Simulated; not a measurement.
Consider SnS2 (P6_3mc).

```
Sn S
1.0
     3.63295    0.00000    0.00000
    -1.81648    3.14623    0.00000
     0.00000    0.00000   11.43015
Sn S
2 4
Cartesian
  0.0000 2.0975 7.1450
  1.8165 1.0487 1.4300
  1.8165 1.0487 8.6096
  0.0000 2.0975 2.8945
  0.0000 0.0000 -0.0382
  0.0000 0.0000 5.6769
```

The structure was relaxed with LDA. This is not the form that SnS2 usually takes at ambient conditions. The runs that relaxed it are not among those shown. PAW set soft_2, made with PBE.

Gaps computed with an electronic-structure code without a self-energy: LDA 0.84 eV, HSE06 1.89 eV and PBE0 2.58 eV. The mean ε∞ by LDA perturbation theory is 8.71.

What gap should G0W0 on LDA give (6×6×2 mesh, 839 empty bands, screening to 200 eV, default PAW files)?

About 1.73 eV: on its mesh the run moves the gap from 0.85 eV by +0.89 eV. Among the scalar-relativistic levels given, HSE06 is nearest (+0.16 eV). One-shot corrections scale roughly with one over ε∞, here 0.11. Bands and cutoff are finite, so the gap is not at the basis limit. The miss can reach some tenths of an eV and take either sign; the mesh is an error of its own. The 6×6×2 mesh is coarse for this cell (its supercell is 22 Å along the shortest edge). The RPA ε∞ on it, from the LDA start, is 7.87 and 9.53; such meshes misread the long-range screening, most where the gap is narrow. The many-body steps are scalar-relativistic: spin-orbit coupling is not in them.

Measured cost of this study's runs, whether or not they are used above (SnS2, 6 atoms, cutoff 420 eV), all on 1 × NVIDIA H100 80GB HBM3 (shared by up to 6 runs) with 3 threads of AMD EPYC 7R13 (Zen 3), shared host:

| run | level | k-mesh | empty bands | screening cutoff | frequencies | wall time |
| --- | --- | --- | --- | --- | --- | --- |
| SCF and bands | LDA | 12×12×2 | – | – | – | 7.4 s |
| G0W0 | LDA | 6×6×2 | 839 | 200 eV | contour deformation | 1.8 min |
| SCF and bands | HSE06 | 6×6×2 | – | – | – | 29 s |
| dielectric response | LDA | 6×6×2 | – | – | – | 38 s |
| SCF and bands | PBE0 | 6×6×2 | – | – | – | 21 s |

[Paths, hosts, dates, memory and timing lines, banners, echoed tables and standing remarks are left out of the program output.]

[Logs are printed without paths, hosts, clocks, repeated set-up lines and the standing remarks that a program may print on its own settings, such as how far it seeks lower states.]

[Runs of the session that timed out or met a known fault of the program may be left out.]

[Cells called generated may have been cut or substituted from an entry of the Crystallography Open Database or the Materials Project.]

[Hosts, paths, dates, database ids (printed as entryN), source tags and the programs' standing remarks are cut or masked in the printed files.]
